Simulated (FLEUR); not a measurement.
# Collinear magnetic orders of FeCo (Wairauite) with FLEUR

Aim: find out whether FeCo (Wairauite) carries moments, and which collinear order costs least.

Method: PBE; all-electron FLAPW, Dirac cores, scalar-relativistic bands, in FLEUR MaX-R8.1.

### 1. Set-up

The structure is cubic, space group Pm-3m (No. 221). The conventional cell has a = 2.857 Å, b = 2.857 Å, c = 2.857 Å, α = 90.00°, β = 90.00°, γ = 90.00°. Fe has 8 Co at 2.47 Å nearest. Nearest to Co lie 8 Fe at 2.47 Å. Farther neighbours are not listed.

### 2. Order 1, typed as ferro ++

The parallel start comes first: it shows whether parallel moments hold.

inpgen writes inp.xml from crystal.txt; cutoffs, mixing, functional, smearing and local orbitals are then set in the file. The k list default-1 (kpts.xml, not shown) is a Γ-centred 10×10×10 mesh; where the ranks do not divide the number of points, some are split in two of half the weight.

Contents of inp.xml:

```
<?xml version="1.0" encoding="UTF-8" standalone="no"?>
<fleurInput fleurInputVersion="0.39">
   <comment>
      FeCo
   </comment>
   <calculationSetup>
      <cutoffs Kmax="3.6" Gmax="10.8" GmaxXC="10.8" numbands="0"/>
      <scfLoop itmax="90" minDistance="0.00002" maxIterBroyd="15" imix="Anderson" alpha="0.05" precondParam="0.0" spinf="2.0" sdNocoIR="T"/>
      <coreElectrons ctail="T" frcor="F" kcrel="0" coretail_lmax="0"/>
      <xcFunctional name="pbe" relativisticCorrections="F"/>
      <magnetism jspins="2"/>
      <soc l_soc="F" theta="0.0" phi="0.0" spav="F"/>
      <expertModes spex="0" secvar="F"/>
      <geometryOptimization l_f="F" forcealpha="1.0" forcemix="BFGS" epsdisp="0.00001" epsforce="0.00001"/>
      <ldaU l_linMix="F" mixParam="0.05" spinf="1.0"/>
   </calculationSetup>
   <cell>
      <bzIntegration valenceElectrons="33.0" mode="hist" fermiSmearingEnergy="0.00110248">
         <kPointListSelection listName="default-1"/>
         <xi:include xmlns:xi="http://www.w3.org/2001/XInclude" href="kpts.xml"> </xi:include>
      </bzIntegration>
      <xi:include xmlns:xi="http://www.w3.org/2001/XInclude" href="sym.xml"> </xi:include>
      <bulkLattice scale="1.0">
         <bravaisMatrix>
            <row-1>    5.3989475379821998     0.0000000000000000     0.0000000000000000</row-1>
            <row-2>    0.0000000000000000     5.3989475379821998     0.0000000000000000</row-2>
            <row-3>    0.0000000000000000     0.0000000000000000     5.3989475379821998</row-3>
         </bravaisMatrix>
      </bulkLattice>
   </cell>
   <atomSpecies>
      <species name="Iron (Fe) 2.801" element="Fe" atomicNumber="26">
         <mtSphere radius="2.28" gridPoints="753" logIncrement="0.016"/>
         <atomicCutoffs lmax="8" lnonsphr="6"/>
         <electronConfig flipSpins="F">
            <coreConfig>(1s1/2) (2s1/2) (2p1/2) (2p3/2)</coreConfig>
            <valenceConfig>(3s1/2) (3p1/2) (3p3/2) (4s1/2) (3d3/2) (3d5/2)</valenceConfig>
            <stateOccupation state="(3d3/2)" spinUp="1.4005" spinDown="0.9995"/>
            <stateOccupation state="(3d5/2)" spinUp="3.0" spinDown="0.6"/>
         </electronConfig>
         <energyParameters s="4" p="4" d="3" f="4"/>
         <lo type="SCLO" l="0" n="3" eDeriv="0"/>
         <lo type="SCLO" l="1" n="3" eDeriv="0"/>
      </species>
      <species name="Cobalt (Co2.000" element="Co" atomicNumber="27">
         <mtSphere radius="2.28" gridPoints="753" logIncrement="0.016"/>
         <atomicCutoffs lmax="8" lnonsphr="6"/>
         <electronConfig flipSpins="F">
            <coreConfig>(1s1/2) (2s1/2) (2p1/2) (2p3/2)</coreConfig>
            <valenceConfig>(3s1/2) (3p1/2) (3p3/2) (4s1/2) (3d3/2) (3d5/2)</valenceConfig>
            <stateOccupation state="(3d3/2)" spinUp="1.5" spinDown="1.3"/>
            <stateOccupation state="(3d5/2)" spinUp="3.0" spinDown="1.2"/>
         </electronConfig>
         <energyParameters s="4" p="4" d="3" f="4"/>
         <lo type="SCLO" l="0" n="3" eDeriv="0"/>
         <lo type="SCLO" l="1" n="3" eDeriv="0"/>
      </species>
   </atomSpecies>
   <atomGroups>
      <atomGroup species="Iron (Fe) 2.801">
         <relPos label="                   1">1.000/2.000 1.000/2.000 1.000/2.000</relPos>
         <force calculate="T" relaxXYZ="TTT"/>
      </atomGroup>
      <atomGroup species="Cobalt (Co2.000">
         <relPos label="                   2">.0000000000 .0000000000 .0000000000</relPos>
         <force calculate="T" relaxXYZ="TTT"/>
      </atomGroup>
   </atomGroups>
   <output dos="F" band="F" slice="F">
      <bandDOS minEnergy="-.5*Htr" maxEnergy="0.5*Htr" sigma="0.015" storeEVData="T"/>
      <plotting iplot="0" polar="F">
         <plot TwoD="T" vec1="  1.0  0.0  0.0" vec2="  0.0  1.0  0.0" vec3="  0.0  0.0  1.0" zero="  0.0  0.0  0.0" file="plot"/>
      </plotting>
      <moessbauerParams electricFieldGradient="F" isomerShift="F" coreHyperfine="F" valenceHyperfine="F"/>
   </output>
</fleurInput>
```

Contents of crystal.txt:

```
FeCo
&input film=F cartesian=F /
2.85700000000  0.00000000000  0.00000000000
0.00000000000  2.85700000000  0.00000000000
0.00000000000  0.00000000000  2.85700000000
1.8897261246
1.0 1.0 1.0

2
26 0.50000000000  0.50000000000  0.50000000000 : 2.801
27 0.00000000000  0.00000000000  0.00000000000 : 2.000

&kpt div1=10 div2=10 div3=10 gamma=T /
```

Command:

```
> OMP_NUM_THREADS=1 inpgen -f crystal.txt > inpgen.log  # inp.xml is then edited as shown
> OMP_NUM_THREADS=1 mpirun -n 4 fleur_MPI > fleur.log
```

Output:

```text
Welcome to FLEUR        (www.flapw.de)
      MaX-Release 8.1          (www.max-centre.eu)

 ========== k-point set info ==========
 Selected k-point list: default-1
 k-point list type: mesh
 10 x 10 x 10
 Number of k points: 56

 ------------Calculation Setup---------------------------
 Number of MPI-tasks      :            4
 Number of PE/node        :            4
 Number of OMP-threads    :            1
 k-points in parallel     :            4
 pe's per k-point         :            1
 No of k-point loops      :           14
 Eigenvalue solver        :       lapack
 Number of basis functions:          148
 Approximate size of matrices (H+S) per k-point:         0.000 GB
 --------------------------------------------------------
 Iteration:     1   Distance:      15.97951371 me/bohr^3
 Iteration:     2   Distance:      11.94630465 me/bohr^3
 Iteration:     3   Distance:      11.16925763 me/bohr^3
 Iteration:     4   Distance:       8.22626708 me/bohr^3
 Iteration:     5   Distance:       7.00489833 me/bohr^3
 Iteration:     6   Distance:       1.14787973 me/bohr^3
 Iteration:     7   Distance:       1.00622497 me/bohr^3
 Iteration:     8   Distance:       0.34362430 me/bohr^3
 Iteration:     9   Distance:       0.35017765 me/bohr^3
 Iteration:    10   Distance:       0.10719212 me/bohr^3
 Iteration:    11   Distance:       0.16179795 me/bohr^3
 Iteration:    12   Distance:       0.00806922 me/bohr^3
 Iteration:    13   Distance:       0.01431401 me/bohr^3
 Iteration:    14   Distance:       0.00187971 me/bohr^3
 Iteration:    15   Distance:       0.00324607 me/bohr^3
 Iteration:    16   Distance:       0.00308295 me/bohr^3
 Iteration:    17   Distance:       0.00257165 me/bohr^3
 Iteration:    18   Distance:       0.00222599 me/bohr^3
 Iteration:    19   Distance:       0.00031698 me/bohr^3
 Iteration:    20   Distance:       0.00003139 me/bohr^3
 Iteration:    21   Distance:       0.00002064 me/bohr^3
 Iteration:    22   Distance:       0.00000377 me/bohr^3

 ********************************************************************
 Run finished successfully
 Stop message:
   all done
 ********************************************************************

--- out.xml (last complete iteration) ---
<iteration numberForCurrentRun="   22" overallNumber="   22">
         <energyParameters units="Htr">
            <atomicEP atomType="1" spin="1" branch="4s" branchLowest="-2.91" branchHighest="1.89" value="0.1893400763"/>
            <atomicEP atomType="1" spin="1" branch="4p" branchLowest="-1.65" branchHighest="2.47" value="0.3222945193"/>
            <atomicEP atomType="1" spin="1" branch="3d" branchLowest="-9.99" branchHighest="0.37" value="0.2439108605"/>
            <atomicEP atomType="1" spin="1" branch="4f" branchLowest="-9.99" branchHighest="3.52" value="0.6356433619"/>
            <loAtomicEP atomType="1" spin="1" branch="3s" branchLowest="-29.55" branchHighest="-2.91" value="-2.9168871498"/>
            <loAtomicEP atomType="1" spin="1" branch="3p" branchLowest="-25.08" branchHighest="-1.65" value="-1.6689706878"/>
            <atomicEP atomType="2" spin="1" branch="4s" branchLowest="-3.19" branchHighest="1.79" value="0.1996635911"/>
            <atomicEP atomType="2" spin="1" branch="4p" branchLowest="-1.83" branchHighest="2.38" value="0.3378737624"/>
            <atomicEP atomType="2" spin="1" branch="3d" branchLowest="-9.99" branchHighest="0.36" value="0.2512847221"/>
            <atomicEP atomType="2" spin="1" branch="4f" branchLowest="-9.99" branchHighest="3.60" value="0.6559012665"/>
            <loAtomicEP atomType="2" spin="1" branch="3s" branchLowest="-32.44" branchHighest="-3.19" value="-3.1908192790"/>
            <loAtomicEP atomType="2" spin="1" branch="3p" branchLowest="-27.69" branchHighest="-1.83" value="-1.8409203505"/>
            <atomicEP atomType="1" spin="2" branch="4s" branchLowest="-2.79" branchHighest="1.98" value="0.1925791287"/>
            <atomicEP atomType="1" spin="2" branch="4p" branchLowest="-1.53" branchHighest="2.56" value="0.3185868754"/>
            <atomicEP atomType="1" spin="2" branch="3d" branchLowest="-9.99" branchHighest="0.49" value="0.3297159519"/>
            <atomicEP atomType="1" spin="2" branch="4f" branchLowest="-9.99" branchHighest="3.61" value="0.6267191370"/>
            <loAtomicEP atomType="1" spin="2" branch="3s" branchLowest="-29.49" branchHighest="-2.79" value="-2.7953821725"/>
            <loAtomicEP atomType="1" spin="2" branch="3p" branchLowest="-25.04" branchHighest="-1.53" value="-1.5504162196"/>
            <atomicEP atomType="2" spin="2" branch="4s" branchLowest="-3.10" branchHighest="1.84" value="0.1864728864"/>
            <atomicEP atomType="2" spin="2" branch="4p" branchLowest="-1.74" branchHighest="2.43" value="0.3188354216"/>
            <atomicEP atomType="2" spin="2" branch="3d" branchLowest="-9.99" branchHighest="0.44" value="0.3080734534"/>
            <atomicEP atomType="2" spin="2" branch="4f" branchLowest="-9.99" branchHighest="3.65" value="0.6327520641"/>
            <loAtomicEP atomType="2" spin="2" branch="3s" branchLowest="-32.40" branchHighest="-3.10" value="-3.1084759054"/>
            <loAtomicEP atomType="2" spin="2" branch="3p" branchLowest="-27.66" branchHighest="-1.74" value="-1.7608100676"/>
         </energyParameters>
         <bandgap value="0.0008350864" units="eV"/>
         <sumValenceSingleParticleEnergies value="-28.2124522825" units="Htr"/>
         <FermiEnergy value="0.3556575678" units="Htr"/>
         <valenceDensity>
            <mtCharges spin="1">
               <mtCharge atomType="1" total="8.8170595" s="1.1926990" p="3.1709197" d="4.4365420" f="0.0127683"/>
               <mtCharge atomType="2" total="8.9007803" s="1.2058024" p="3.1811650" d="4.4961252" f="0.0132480"/>
            </mtCharges>
            <mtCharges spin="2">
               <mtCharge atomType="1" total="5.9645496" s="1.1851600" p="3.1987574" d="1.5653355" f="0.0124440"/>
               <mtCharge atomType="2" total="7.0822706" s="1.2123776" p="3.2212092" d="2.6371162" f="0.0093338"/>
            </mtCharges>
            <spinDependentCharge spin="1" total="18.7784269" interstitial="1.0605872" mtSpheres="17.7178398"/>
            <spinDependentCharge spin="2" total="14.2215731" interstitial="1.1747529" mtSpheres="13.0468202"/>
            <totalCharge value="33.0000000000"/>
         </valenceDensity>
         <coreStates atomType="     1" atomicNumber=" 26" spin="1" kinEnergy="    574.5858796656" eigValSum="   -361.3645152088" lostElectrons=" 0.000000">
            <state n="1" l="0" j="0.5" energy="-256.5558030825" weight="1.0000000000"/>
            <state n="2" l="0" j="0.5" energy="-29.5483531213" weight="1.0000000000"/>
            <state n="2" l="1" j="0.5" energy="-25.3921808937" weight="1.0000000000"/>
            <state n="2" l="1" j="1.5" energy="-24.9340890556" weight="2.0000000000"/>
         </coreStates>
         <coreStates atomType="     1" atomicNumber=" 26" spin="2" kinEnergy="    575.1365129314" eigValSum="   -361.1895010017" lostElectrons=" 0.000000">
            <state n="1" l="0" j="0.5" energy="-256.5562248917" weight="1.0000000000"/>
            <state n="2" l="0" j="0.5" energy="-29.4946585421" weight="1.0000000000"/>
            <state n="2" l="1" j="0.5" energy="-25.3523873570" weight="1.0000000000"/>
            <state n="2" l="1" j="1.5" energy="-24.8931151055" weight="2.0000000000"/>
         </coreStates>
         <coreStates atomType="     2" atomicNumber=" 27" spin="1" kinEnergy="    624.7364324275" eigValSum="   -393.8922690028" lostElectrons=" 0.000000">
            <state n="1" l="0" j="0.5" energy="-278.3718886743" weight="1.0000000000"/>
            <state n="2" l="0" j="0.5" energy="-32.4389307921" weight="1.0000000000"/>
            <state n="2" l="1" j="0.5" energy="-28.0566996674" weight="1.0000000000"/>
            <state n="2" l="1" j="1.5" energy="-27.5123749345" weight="2.0000000000"/>
         </coreStates>
         <coreStates atomType="     2" atomicNumber=" 27" spin="2" kinEnergy="    625.1278817126" eigValSum="   -393.7655648434" lostElectrons=" 0.000000">
            <state n="1" l="0" j="0.5" energy="-278.3722029633" weight="1.0000000000"/>
            <state n="2" l="0" j="0.5" energy="-32.3999303934" weight="1.0000000000"/>
            <state n="2" l="1" j="0.5" energy="-28.0279686496" weight="1.0000000000"/>
            <state n="2" l="1" j="1.5" energy="-27.4827314185" weight="2.0000000000"/>
         </coreStates>
         <allElectronCharges>
            <spinDependentCharge spin="1" total="28.7784269" interstitial="1.0605872" mtSpheres="27.7178398"/>
            <spinDependentCharge spin="2" total="24.2215731" interstitial="1.1747529" mtSpheres="23.0468202"/>
            <totalCharge value="53.0000000004"/>
         </allElectronCharges>
         <magneticMomentsInMTSpheres units="muBohr">
            <globalMagMoment atomType="1" vec="0.00000   0.00000   2.85251"/>
            <localMagMoment atomType="1" vec="0.00000   0.00000   2.85251"/>
            <globalMagMoment atomType="2" vec="0.00000   0.00000   1.81851"/>
            <localMagMoment atomType="2" vec="0.00000   0.00000   1.81851"/>
         </magneticMomentsInMTSpheres>
         <moessbauerParams unitsHFF="kG" unitsIS="e/bohr^3" unitsEFG="Htr/bohr^2">
         </moessbauerParams>
         <totalEnergy value="    -2666.2834531105" units="Htr">
            <sumOfEigenvalues value="    -1538.4243023393">
               <coreElectrons value="-1510.2118500568"/>
               <valenceElectrons value="-28.2124522825"/>
            </sumOfEigenvalues>
            <densityCoulombPotentialIntegral value="-4092.6263536355"/>
            <densityEffectivePotentialIntegral value="-4242.7834389489"/>
            <chargeDenXCDenIntegral value="-115.6560375715"/>
            <FockExchangeEnergyValence value="0.0000000000"/>
            <FockExchangeEnergyCore value="0.0000000000"/>
            <atomTypeDependentContributions atomType="1">
               <electronNucleiInteractionDifferentMTs value="1519.3294148826"/>
               <MadelungTerm value="-10.9973846339"/>
            </atomTypeDependentContributions>
            <atomTypeDependentContributions atomType="2">
               <electronNucleiInteractionDifferentMTs value="1667.9457780604"/>
               <MadelungTerm value="-10.4007977541"/>
            </atomTypeDependentContributions>
            <tkbTimesEntropy value="0.0001430949"/>
            <freeEnergy value="-2666.2835962054"/>
            <extrapolationTo0K value="-2666.2835246579"/>
         </totalEnergy>
         <densityConvergence units="me/bohr^3">
            <chargeDensity spin="1" distance="0.0000022802"/>
            <chargeDensity spin="2" distance="0.0000028064"/>
            <overallChargeDensity distance="0.0000034543"/>
            <spinDensity distance="0.0000037707"/>
         </densityConvergence>
      </iteration>
```

Elapsed: 8.2 s, on 4 MPI ranks of AMD EPYC 9R45, shared host; peak memory 0.21 GiB.

Numbers from this step:

```
free energy                                                       : -72553.2728 eV
program's band gap on this mesh (in a metal only a level spacing) : 8.35e-4 eV
magnetization                                                     : 4.557 μB
final state                                                       : ferromagnetic
largest moment                                                    : 2.853 μB
```

After 22 cycles the largest moment stands at 2.85 μB.

(Part 1 of 4 ends here.)

[Logs and program files are shortened in this print: banners, set-up blocks, solver, clock and traceback lines can be left out without a mark of their own.]

[Logs are printed without paths, hosts, clocks, repeated set-up lines and the standing remarks that a program may print on its own settings, such as how far it seeks lower states.]

[Hosts, paths, dates, database ids (printed as entryN), source tags and the programs' standing remarks are cut or masked in the printed files.]

[Where a cell is said to come from a database of computed structures, the database is the Materials Project.]
